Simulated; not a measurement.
# Cost against accuracy in the optics of BaTiO3, part 2 of 2

How far do the settings move the optical read-outs of BaTiO3? The cell comes from an older database entry, whose edges can differ from later determinations, mostly by under a per cent.

DFT, PBE, plane-wave PAW, default files, scalar-relativistic, independent-particle optical response without local fields.

So far. Step 5 (Scissors of 1.2 eV): ε∞ goes from 6.61 to 5.65, the least direct gap goes from 2.09 to 3.29 eV, the onset goes from 2.11 to 3.29 eV and the main peak goes from 4.11 to 5.31 eV, at about the same cost.

The database entry behind the starting cell differs from later determinations by our own check (c/a about 0.6 % short), so it need not match the best structure at ambient conditions.

**6. Scissors of 1.6 eV (continued)**

The runs together, line E ∥ x or y. The Im ε, E ∥ x or y by photon energy; read off at these points:

| photon energy (eV) | base run | scissors of 1.6 eV |
| --- | --- | --- |
| 1.50 | 0 | 0 |
| 2.00 | 0.0383 | 0 |
| 2.50 | 2.16 | 0 |
| 3.00 | 4.09 | 0 |
| 3.50 | 6.15 | 0.00125 |
| 4.00 | 9.13 | 1.61 |
| 4.10 | 9.79 | 2.16 |
| 4.50 | 6.35 | 3.87 |
| 5.00 | 3.88 | 5.62 |
| 5.50 | 2.83 | 8.13 |
| 5.70 | 2.82 | 9.79 |
| 6.00 | 2.77 | 8.61 |
| 6.50 | 3.87 | 4.04 |
| 6.90 | 4.83 | 3.02 |
| 7.00 | 4.68 | 2.88 |
| 7.50 | 4.01 | 2.76 |
| 8.00 | 3.74 | 3.36 |
| 8.50 | 5.00 | 4.83 |
| 8.85 | 5.41 | 4.21 |
| 9.00 | 5.02 | 4.19 |
| 9.50 | 3.98 | 3.49 |
| 10.00 | 4.70 | 4.82 |
| 10.50 | 4.62 | 5.32 |
| 11.00 | 3.69 | 3.96 |
| 11.50 | 2.79 | 4.56 |
| 12.00 | 2.67 | 4.56 |
| 12.50 | 1.38 | 3.39 |
| 13.00 | 1.17 | 2.87 |

ε∞ goes from 6.61 to 5.41, the least direct gap goes from 2.09 to 3.69 eV, the onset goes from 2.11 to 3.69 eV and the main peak goes from 4.11 to 5.71 eV, at about the same cost.

**7. Scissors of 2 eV**

File input.yaml:

```yaml
crystal:
  lattice:
    - [3.9998, 0.0, 0.0]
    - [0.0, 3.9998, 0.0]
    - [0.0, 0.0, 4.018]
  atoms:
    - { symbol: Ba, position: [0.0, 0.0, 0.0] }
    - { symbol: Ti, position: [0.5, 0.5, 0.49] }
    - { symbol: O, position: [0.0, 0.5, 0.517] }
    - { symbol: O, position: [0.5, 0.0, 0.517] }
    - { symbol: O, position: [0.5, 0.5, 0.019] }
kpoints:
  mp_grid: { grid: [6, 6, 6] }
scf:
  occupations: { method: fixed }
hamiltonian:
  xc: pbe
  pseudopotentials: { kind: paw }
output:
  optics:
    e_range: [0, 14]
    de: 0.05
    sigma: 0.1
    scissors: 2.0
    nscf_kmesh: { grid: [6, 6, 6] }
    bands: { spectra_wanted_up_to: 14 }
```

Launch:

```sh
$ dft run input.yaml --threads 4 --pin off --max-ram 8192MiB --backend cpu --events-out ev --progress --plain --runs-dir out
```

Numbers of over 12 decimals in the logs are rounded to 6 here.

The program printed:

```text
[...]
Crystal: 5 atoms, lattice volume = 64.282 Å³
Basis set: ecut = 420 eV, 1237 PW (Γ)
Bands: 25, of which v1, the nominal top of the filled ones, is band 20 counted from 1 (19 counted from 0)
[...]
k-points: 40 of 216 (time reversal used)
[...]
SCF 1 converged in 10 iterations: F = -10159.578205 eV  dr2 = 1.72e-12
[...]
SCF converged after 10 iterations
Free energy (F): -10159.578205 eV
[...]
Fermi energy:    10.302115 eV
[...]
(head of the table of spectra)
# eps_inf(xx yy zz) = 5.236826 5.236826 5.137546
# eps_inf_bands = all
# eps_inf_summed_bands(xx yy zz) = 4.913775 4.913775 4.816918
# eps_inf_completed(xx yy zz) = 5.236826 5.236826 5.137546
# k_sum = mesh_cells
# eps2_relative_error = 0.0027
# eps_inf_relative_error = 0.0042
# f_sum_n_eff(xx yy zz) = 19.787211 19.787211 19.838241 of n_electrons = 40.000000
# f_sum_n_eff_momentum_only(xx yy zz) = 17.616726 17.616726 17.634153
# n_bands = 40
# n_bands_set_by = photon_energy
# valid_up_to_ev = 15.764592
# evaluated_top_ev = 76.750000
# all_electron_strengths = true
# band_completion = completed
# lanczos_steps = 13
# wanted_up_to_ev = 14.000000
# change_inside_cells = 0.0016 (estimated)
```

Wall time 26 s (4 threads of Intel Xeon 6975P-C (Granite Rapids), shared host); peak memory 0.99 GiB; 98 s of CPU time.

Read-outs, printed or worked out from the files:

```
electronic dielectric constant ε∞, mean over x, y and z (by symmetry where fewer were run) : 5.204
absorption onset, first axis (α over 10⁴ cm⁻¹, or the direct gap if that lies higher)      : 4.088 eV
main peak of Im epsilon, first axis                                                        : 6.114 eV
least direct gap on the mesh                                                               : 4.088 eV
bands summed                                                                               : 40
spectra valid up to                                                                        : 15.76 eV
program's estimate of the k-sum error in Im epsilon                                        : 0.27 %
electrons in the f-sum                                                                     : 19.79
```

The runs together, line E ∥ x or y. Im ε, E ∥ x or y against photon energy; read off at these points:

| photon energy (eV) | base run | scissors of 2 eV |
| --- | --- | --- |
| 1.50 | 0 | 0 |
| 2.00 | 0.0383 | 0 |
| 2.50 | 2.16 | 0 |
| 3.00 | 4.09 | 0 |
| 3.50 | 6.15 | 0 |
| 4.00 | 9.13 | 0.0381 |
| 4.10 | 9.79 | 0.254 |
| 4.50 | 6.35 | 2.16 |
| 5.00 | 3.88 | 4.09 |
| 5.50 | 2.83 | 6.15 |
| 6.00 | 2.77 | 9.13 |
| 6.10 | 2.67 | 9.79 |
| 6.50 | 3.87 | 6.35 |
| 6.90 | 4.83 | 4.04 |
| 7.00 | 4.68 | 3.88 |
| 7.50 | 4.01 | 2.83 |
| 8.00 | 3.74 | 2.77 |
| 8.50 | 5.00 | 3.87 |
| 8.85 | 5.41 | 4.72 |
| 9.00 | 5.02 | 4.69 |
| 9.50 | 3.98 | 4.01 |
| 10.00 | 4.70 | 3.74 |
| 10.50 | 4.62 | 5.00 |
| 10.85 | 3.20 | 5.41 |
| 11.00 | 3.69 | 5.02 |
| 11.50 | 2.79 | 3.98 |
| 12.00 | 2.67 | 4.69 |
| 12.50 | 1.38 | 4.63 |
| 13.00 | 1.17 | 3.69 |

ε∞ goes from 6.61 to 5.20, the least direct gap goes from 2.09 to 4.09 eV, the onset goes from 2.11 to 4.09 eV and the main peak goes from 4.11 to 6.11 eV, at about the same cost.

**8. Runs side by side**

Times are for 4 threads of Intel Xeon 6975P-C (Granite Rapids), shared host. The series side by side:

| no. | run | least direct gap on the mesh (eV) | absorption onset, first axis (α over 10⁴ cm⁻¹, or the direct gap if that lies higher) (eV) | electronic dielectric constant ε∞, mean over x, y and z (by symmetry where fewer were run) | main peak of Im epsilon, first axis (eV) | time | memory (GiB) |
| --- | --- | --- | --- | --- | --- | --- | --- |
| 1 | spectrum | 2.088 | 2.107 | 6.610 | 4.114 | 26 s | 1.1 |
| 2 | scissors of 0.4 eV | 2.488 | 2.493 | 6.239 | 4.514 | 29 s | 1.1 |
| 3 | scissors of 0.8 eV | 2.888 | 2.888 | 5.924 | 4.914 | 29 s | 1.0 |
| 4 | scissors of 1.2 eV | 3.288 | 3.288 | 5.652 | 5.314 | 28 s | 1.0 |
| 5 | scissors of 1.6 eV | 3.688 | 3.688 | 5.414 | 5.714 | 26 s | 1.0 |
| 6 | scissors of 2 eV | 4.088 | 4.088 | 5.204 | 6.114 | 26 s | 0.99 |

**9. What came out**

```yaml
electronic_dielectric_constant_eps_infinity_mean_over_x_y_and_z_by_symmetry_where_fewer_were_run_independent_particles: 6.61
absorption_onset_first_axis_alpha_over_1e4_cm_minus1_or_the_direct_gap_if_that_lies_higher: 2.11 eV
main_peak_of_im_epsilon_first_axis: 4.11 eV
photocurrent_from_vertical_transitions_in_a_film_500_nm_thick_on_a_perfect_mirror_two_passes_am1p5g_no_front_reflection_all_carriers_collected: 12.1 mA/cm²
```

ε∞ moves most in “scissors of 2 eV” (-21 %), “scissors of 1.6 eV” (-18 %) and “scissors of 1.2 eV” (-14 %). Absorption passes 10⁴ cm⁻¹ from the direct gap on, 2.09 eV, inside the visible range. Across the runs of step 8 the least direct gap on the mesh runs from 2.09 eV (spectrum) to 4.09 eV (scissors of 2 eV). Excitons and phonon-assisted transitions are missing, and so are local fields; PBE gaps are as a rule too small, which pulls the onset down and ε∞ up. In the base run ε includes the program's bounded estimate of what the bands above those summed add. Spin-orbit coupling is left out although heavy atoms are present.

[Logs are printed without paths, hosts, clocks, repeated set-up lines and the standing remarks that a program may print on its own settings, such as how far it seeks lower states.]

[Hosts, paths, dates, database ids (printed as entryN), source tags and the programs' standing remarks are cut or masked in the printed files.]
